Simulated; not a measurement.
# Preparing ThGeO4 (I4_1/amd) as a host crystal, part 2 of 3

Aim: the runs on the perfect crystal ThGeO4 (I4_1/amd) that a defect calculation needs first.

Plane-wave PAW DFT, r2SCAN; relaxation of the host's cell and atoms (the session's first sound run).

So far: The starting structure; Host cell relaxation; Primitive cell on a dense mesh; Self-consistent run.

### Step 5. Defect free supercell relaxed from its symmetric sites

This cell, the one that will hold the defects, is built from the relaxed host. Its coarser k-points can move the atoms a little, so it is relaxed from the symmetric sites, as the reference for the test of stability.

This step: plane-wave PAW DFT, r2SCAN; relaxation of the defect-free supercell from its symmetric sites.

The input, pristine.symmetric/input.yaml:

```yaml
crystal:
  lattice:
    - [0.0, 7.2586316129, 6.5556855398]
    - [7.2586316129, 0.0, 6.5556855398]
    - [7.2586316129, 7.2586316129, 0.0]
  atoms:
    - { symbol: Th, position: [0.0, 0.0, 0.5] }
    - { symbol: Th, position: [0.25, 0.25, 0.75] }
    - { symbol: Th, position: [0.5, 0.5, 0.0] }
    - { symbol: Th, position: [0.75, 0.75, 0.25] }
    - { symbol: Th, position: [0.125, 0.625, 0.375] }
    - { symbol: Th, position: [0.375, 0.875, 0.625] }
    - { symbol: Th, position: [0.625, 0.125, 0.875] }
    - { symbol: Th, position: [0.875, 0.375, 0.125] }
    - { symbol: Ge, position: [0.125, 0.625, 0.875] }
    - { symbol: Ge, position: [0.375, 0.875, 0.125] }
    - { symbol: Ge, position: [0.625, 0.125, 0.375] }
    - { symbol: Ge, position: [0.875, 0.375, 0.625] }
    - { symbol: Ge, position: [0.0, 0.0, 0.0] }
    - { symbol: Ge, position: [0.25, 0.25, 0.25] }
    - { symbol: Ge, position: [0.5, 0.5, 0.5] }
    - { symbol: Ge, position: [0.75, 0.75, 0.75] }
    - { symbol: O, position: [0.0024001635, 0.8206422351, 0.1793577649] }
    - { symbol: O, position: [0.2524001635, 0.0706422351, 0.4293577649] }
    - { symbol: O, position: [0.5024001635, 0.3206422351, 0.6793577649] }
    - { symbol: O, position: [0.7524001635, 0.5706422351, 0.9293577649] }
    - { symbol: O, position: [0.1274001635, 0.4456422351, 0.8725998365] }
    - { symbol: O, position: [0.3774001635, 0.6956422351, 0.1225998365] }
    - { symbol: O, position: [0.6274001635, 0.9456422351, 0.3725998365] }
    - { symbol: O, position: [0.8774001635, 0.1956422351, 0.6225998365] }
    - { symbol: O, position: [0.1956422351, 0.8774001635, 0.3043577649] }
    - { symbol: O, position: [0.4456422351, 0.1274001635, 0.5543577649] }
    - { symbol: O, position: [0.6956422351, 0.3774001635, 0.8043577649] }
    - { symbol: O, position: [0.9456422351, 0.6274001635, 0.0543577649] }
    - { symbol: O, position: [0.0706422351, 0.2524001635, 0.2475998365] }
    - { symbol: O, position: [0.3206422351, 0.5024001635, 0.4975998365] }
    - { symbol: O, position: [0.5706422351, 0.7524001635, 0.7475998365] }
    - { symbol: O, position: [0.8206422351, 0.0024001635, 0.9975998365] }
    - { symbol: O, position: [0.2475998365, 0.4293577649, 0.2524001635] }
    - { symbol: O, position: [0.4975998365, 0.6793577649, 0.5024001635] }
    - { symbol: O, position: [0.7475998365, 0.9293577649, 0.7524001635] }
    - { symbol: O, position: [0.9975998365, 0.1793577649, 0.0024001635] }
    - { symbol: O, position: [0.1225998365, 0.8043577649, 0.6956422351] }
    - { symbol: O, position: [0.3725998365, 0.0543577649, 0.9456422351] }
    - { symbol: O, position: [0.6225998365, 0.3043577649, 0.1956422351] }
    - { symbol: O, position: [0.8725998365, 0.5543577649, 0.4456422351] }
    - { symbol: O, position: [0.0543577649, 0.3725998365, 0.6274001635] }
    - { symbol: O, position: [0.3043577649, 0.6225998365, 0.8774001635] }
    - { symbol: O, position: [0.5543577649, 0.8725998365, 0.1274001635] }
    - { symbol: O, position: [0.8043577649, 0.1225998365, 0.3774001635] }
    - { symbol: O, position: [0.1793577649, 0.9975998365, 0.8206422351] }
    - { symbol: O, position: [0.4293577649, 0.2475998365, 0.0706422351] }
    - { symbol: O, position: [0.6793577649, 0.4975998365, 0.3206422351] }
    - { symbol: O, position: [0.9293577649, 0.7475998365, 0.5706422351] }
basis:
  ecutwfc: 500
  xc_grid: 2
hamiltonian:
  xc: r2scan
kpoints:
  mp_grid: { grid: [1, 1, 1] }
scf:
  occupations: { method: fermi_dirac, width: 0.01 }
  max_iter: 80
output:
  forces: true
relax:
  f_tol: 0.01
  max_steps: 60
  escape_saddle: false
checkpoint:
  write: "../pristine.symmetric.run"
  compress: false
  write_wavefunctions: false
  write_every: 100000
```

The run is started by

```console
$ dft run input.yaml --threads 4 --pin off --max-ram 7536MiB --backend cpu --events-out ev --progress --plain --runs-dir out
```

Numbers of over 12 decimals in the logs are rounded to 6 here.

The program printed:

```text
[...]
Crystal: 48 atoms, lattice volume = 690.808 Å³
Basis set: ecut = 500 eV, 17567 PW (Γ), exchange–correlation on 144×144×150 points (8 copies of the dense FFT grid, shifted against one another)
Bands: 248, of which v1, the nominal top of the filled ones, is band 200 counted from 1 (199 counted from 0)
Symmetry: 64 space group operations
[...]
k-points: 1
[...]
SCF iter   1: F=—  HF=-158634.906754 eV  |F-HF|=—  |Δ(HF+E_count)|=         —  Δρ=1.14e-2  dr2=1.05e0  dr2_τ=2.53e0  ethr=1.77e-3  ⟨swp⟩=7.0  Hψ=920  notcnv=0  defer=10
[...]
SCF iter   7: F=-158635.791056 eV  HF=-158635.791056 eV  |F-HF|=2.40e-7  |Δ(HF+E_count)|=   6.18e-6  Δρ=1.47e-5  dr2=1.65e-6  dr2_τ=4.59e-8  ethr=6.25e-10  ⟨swp⟩=3.0  Hψ=922  notcnv=0
SCF 1 converged in 7 iterations: F = -158635.791056 eV  dr2 = 1.65e-6
[...]
relax step   1: F+E_penalty+E_count = -158635.79105602 eV  Δ(F+E_penalty+E_count) = +0.000e0 eV  max|allowed force component| = 1.575e-2 eV/Å  Δτ_max = 0.0000 Å  (7 SCF iters, dr2 threshold 2.50e-6 eV, accepted)
[...]
SCF iter   4: F=-158635.791236 eV  HF=-158635.791236 eV  |F-HF|=1.12e-8  |Δ(HF+E_count)|=   1.15e-7  Δρ=3.25e-6  dr2=6.72e-8  dr2_τ=4.93e-9  ethr=2.50e-11  ⟨swp⟩=3.0  Hψ=844  notcnv=0
SCF 2 converged in 4 iterations: F = -158635.791236 eV  dr2 = 6.72e-8
relax step   2: F+E_penalty+E_count = -158635.79123638 eV  Δ(F+E_penalty+E_count) = -1.804e-4 eV  max|allowed force component| = 4.547e-3 eV/Å  Δτ_max = 0.0006 Å  (4 SCF iters, accepted)
[...]
SCF iter   2: F=-158635.791236 eV  HF=-158635.791236 eV  |F-HF|=7.33e-9  |Δ(HF+E_count)|=   1.36e-8  Δρ=1.99e-6  dr2=2.77e-8  dr2_τ=1.41e-9  ethr=1.68e-11  ⟨swp⟩=3.0  Hψ=645  notcnv=0
SCF 3 converged in 2 iterations: F = -158635.791236 eV  dr2 = 2.77e-8
SCF converged after 2 iterations
Free energy (F): -158635.791236 eV
[...]
Internal energy: -158635.791236 eV  (E = F + TS)
E sigma→0 (E₀):  -158635.791236 eV
Fermi energy:    9.677587 eV
[...]
--- Forces (eV/Å), atoms counted from 1 ---
  atom   1  Th    -0.00000000     0.00000000     0.00000000
  atom   2  Th    -0.00000000     0.00000000     0.00000000
  atom   3  Th    -0.00000000     0.00000000     0.00000000
  atom   4  Th    -0.00000000     0.00000000     0.00000000
  atom   5  Th    -0.00000000    -0.00000000    -0.00000000
  atom   6  Th    -0.00000000    -0.00000000     0.00000000
  atom   7  Th    -0.00000000    -0.00000000     0.00000000
  atom   8  Th    -0.00000000    -0.00000000    -0.00000000
  atom   9  Ge     0.00000000     0.00000000     0.00000000
  atom  10  Ge     0.00000000     0.00000000     0.00000000
  atom  11  Ge     0.00000000     0.00000000     0.00000000
  atom  12  Ge     0.00000000     0.00000000     0.00000000
  atom  13  Ge     0.00000000    -0.00000000    -0.00000000
  atom  14  Ge     0.00000000    -0.00000000     0.00000000
  atom  15  Ge     0.00000000    -0.00000000    -0.00000000
  atom  16  Ge     0.00000000    -0.00000000     0.00000000
  atom  17  O      0.00000000    -0.00367548     0.00455593
  atom  18  O     -0.00000000    -0.00367548     0.00455593
  atom  19  O      0.00000000    -0.00367548     0.00455593
  atom  20  O     -0.00000000    -0.00367548     0.00455593
  atom  21  O      0.00367548    -0.00000000     0.00455593
  atom  22  O      0.00367548    -0.00000000     0.00455593
  atom  23  O      0.00367548    -0.00000000     0.00455593
  atom  24  O      0.00367548     0.00000000     0.00455593
  atom  25  O     -0.00367548    -0.00000000     0.00455593
  atom  26  O     -0.00367548    -0.00000000     0.00455593
  atom  27  O     -0.00367548     0.00000000     0.00455593
  atom  28  O     -0.00367548    -0.00000000     0.00455593
  atom  29  O     -0.00000000     0.00367548     0.00455593
  atom  30  O     -0.00000000     0.00367548     0.00455593
  atom  31  O     -0.00000000     0.00367548     0.00455593
  atom  32  O     -0.00000000     0.00367548     0.00455593
  atom  33  O     -0.00367548     0.00000000    -0.00455593
  atom  34  O     -0.00367548     0.00000000    -0.00455593
  atom  35  O     -0.00367548     0.00000000    -0.00455593
  atom  36  O     -0.00367548    -0.00000000    -0.00455593
  atom  37  O      0.00000000     0.00367548    -0.00455593
  atom  38  O     -0.00000000     0.00367548    -0.00455593
  atom  39  O      0.00000000     0.00367548    -0.00455593
  atom  40  O     -0.00000000     0.00367548    -0.00455593
  atom  41  O     -0.00000000    -0.00367548    -0.00455593
  atom  42  O     -0.00000000    -0.00367548    -0.00455593
  atom  43  O     -0.00000000    -0.00367548    -0.00455593
  atom  44  O     -0.00000000    -0.00367548    -0.00455593
  atom  45  O      0.00367548    -0.00000000    -0.00455593
  atom  46  O      0.00367548     0.00000000    -0.00455593
  atom  47  O      0.00367548    -0.00000000    -0.00455593
  atom  48  O      0.00367548    -0.00000000    -0.00455593
  max |Σ_I F_I| component: 1.30e-17 eV/Å
--- Relaxed structure (2 steps of the walk, 2 accepted, 0 SCFs on fresh bases) ---
  F+E_penalty+E_count = -158635.79123638 eV   max|allowed force component| = 4.547e-3 eV/Å
  atoms:
    - { symbol: Th, position: [0, 0, 0.5] }
    - { symbol: Th, position: [0.250000, 0.250000, 0.75] }
    - { symbol: Th, position: [0.500000, 0.500000, 5.551115123125783e-17] }
    - { symbol: Th, position: [0.75, 0.75, 0.25] }
    - { symbol: Th, position: [0.125, 0.625, 0.375] }
    - { symbol: Th, position: [0.375000, 0.875, 0.625000] }
    - { symbol: Th, position: [0.625000, 0.125000, 0.875] }
    - { symbol: Th, position: [0.875000, 0.375000, 0.125000] }
    - { symbol: Ge, position: [0.125000, 0.625000, 0.875] }
    - { symbol: Ge, position: [0.375000, 0.875000, 0.125000] }
    - { symbol: Ge, position: [0.625, 0.125, 0.375] }
    - { symbol: Ge, position: [0.875, 0.375000, 0.625000] }
    - { symbol: Ge, position: [0, 0, 0] }
    - { symbol: Ge, position: [0.250000, 0.250000, 0.25] }
    - { symbol: Ge, position: [0.500000, 0.500000, 0.5] }
    - { symbol: Ge, position: [0.75, 0.75, 0.750000] }
    - { symbol: O, position: [0.002443, 0.820684, 0.179316] }
    - { symbol: O, position: [0.252443, 0.070684, 0.429316] }
    - { symbol: O, position: [0.502443, 0.320684, 0.679316] }
    - { symbol: O, position: [0.752443, 0.570684, 0.929316] }
    - { symbol: O, position: [0.127443, 0.445684, 0.872557] }
    - { symbol: O, position: [0.377443, 0.695684, 0.122557] }
    - { symbol: O, position: [0.627443, 0.945684, 0.372557] }
    - { symbol: O, position: [0.877443, 0.195684, 0.622557] }
    - { symbol: O, position: [0.195684, 0.877443, 0.304316] }
    - { symbol: O, position: [0.445684, 0.127443, 0.554316] }
    - { symbol: O, position: [0.695684, 0.377443, 0.804316] }
    - { symbol: O, position: [0.945684, 0.627443, 0.054316] }
    - { symbol: O, position: [0.070684, 0.252443, 0.247557] }
    - { symbol: O, position: [0.320684, 0.502443, 0.497557] }
    - { symbol: O, position: [0.570684, 0.752443, 0.747557] }
    - { symbol: O, position: [0.820684, 0.002443, 0.997557] }
    - { symbol: O, position: [0.247557, 0.429316, 0.252443] }
    - { symbol: O, position: [0.497557, 0.679316, 0.502443] }
    - { symbol: O, position: [0.747557, 0.929316, 0.752443] }
    - { symbol: O, position: [0.997557, 0.179316, 0.002443] }
    - { symbol: O, position: [0.122557, 0.804316, 0.695684] }
    - { symbol: O, position: [0.372557, 0.054316, 0.945684] }
    - { symbol: O, position: [0.622557, 0.304316, 0.195684] }
    - { symbol: O, position: [0.872557, 0.554316, 0.445684] }
    - { symbol: O, position: [0.054316, 0.372557, 0.627443] }
    - { symbol: O, position: [0.304316, 0.622557, 0.877443] }
    - { symbol: O, position: [0.554316, 0.872557, 0.127443] }
    - { symbol: O, position: [0.804316, 0.122557, 0.377443] }
    - { symbol: O, position: [0.179316, 0.997557, 0.820684] }
    - { symbol: O, position: [0.429316, 0.247557, 0.070684] }
    - { symbol: O, position: [0.679316, 0.497557, 0.320684] }
    - { symbol: O, position: [0.929316, 0.747557, 0.570684] }
```

It took 16 s on 4 threads of Arm Neoverse V1, shared host; peak memory 1.2 GiB.

No atom moved by 0.005 Å in the relaxation.

[end of part 2 of 3]

[Logs are printed without paths, hosts, clocks, repeated set-up lines and the standing remarks that a program may print on its own settings, such as how far it seeks lower states.]

[Hosts, paths, dates, database ids (printed as entryN), source tags and the programs' standing remarks are cut or masked in the printed files.]

[Runs of the host that timed out are not shown.]

[For some hosts the program warned that the k-mesh of the response run may be too coarse for force constants and the static dielectric constant; such warnings are not always shown.]
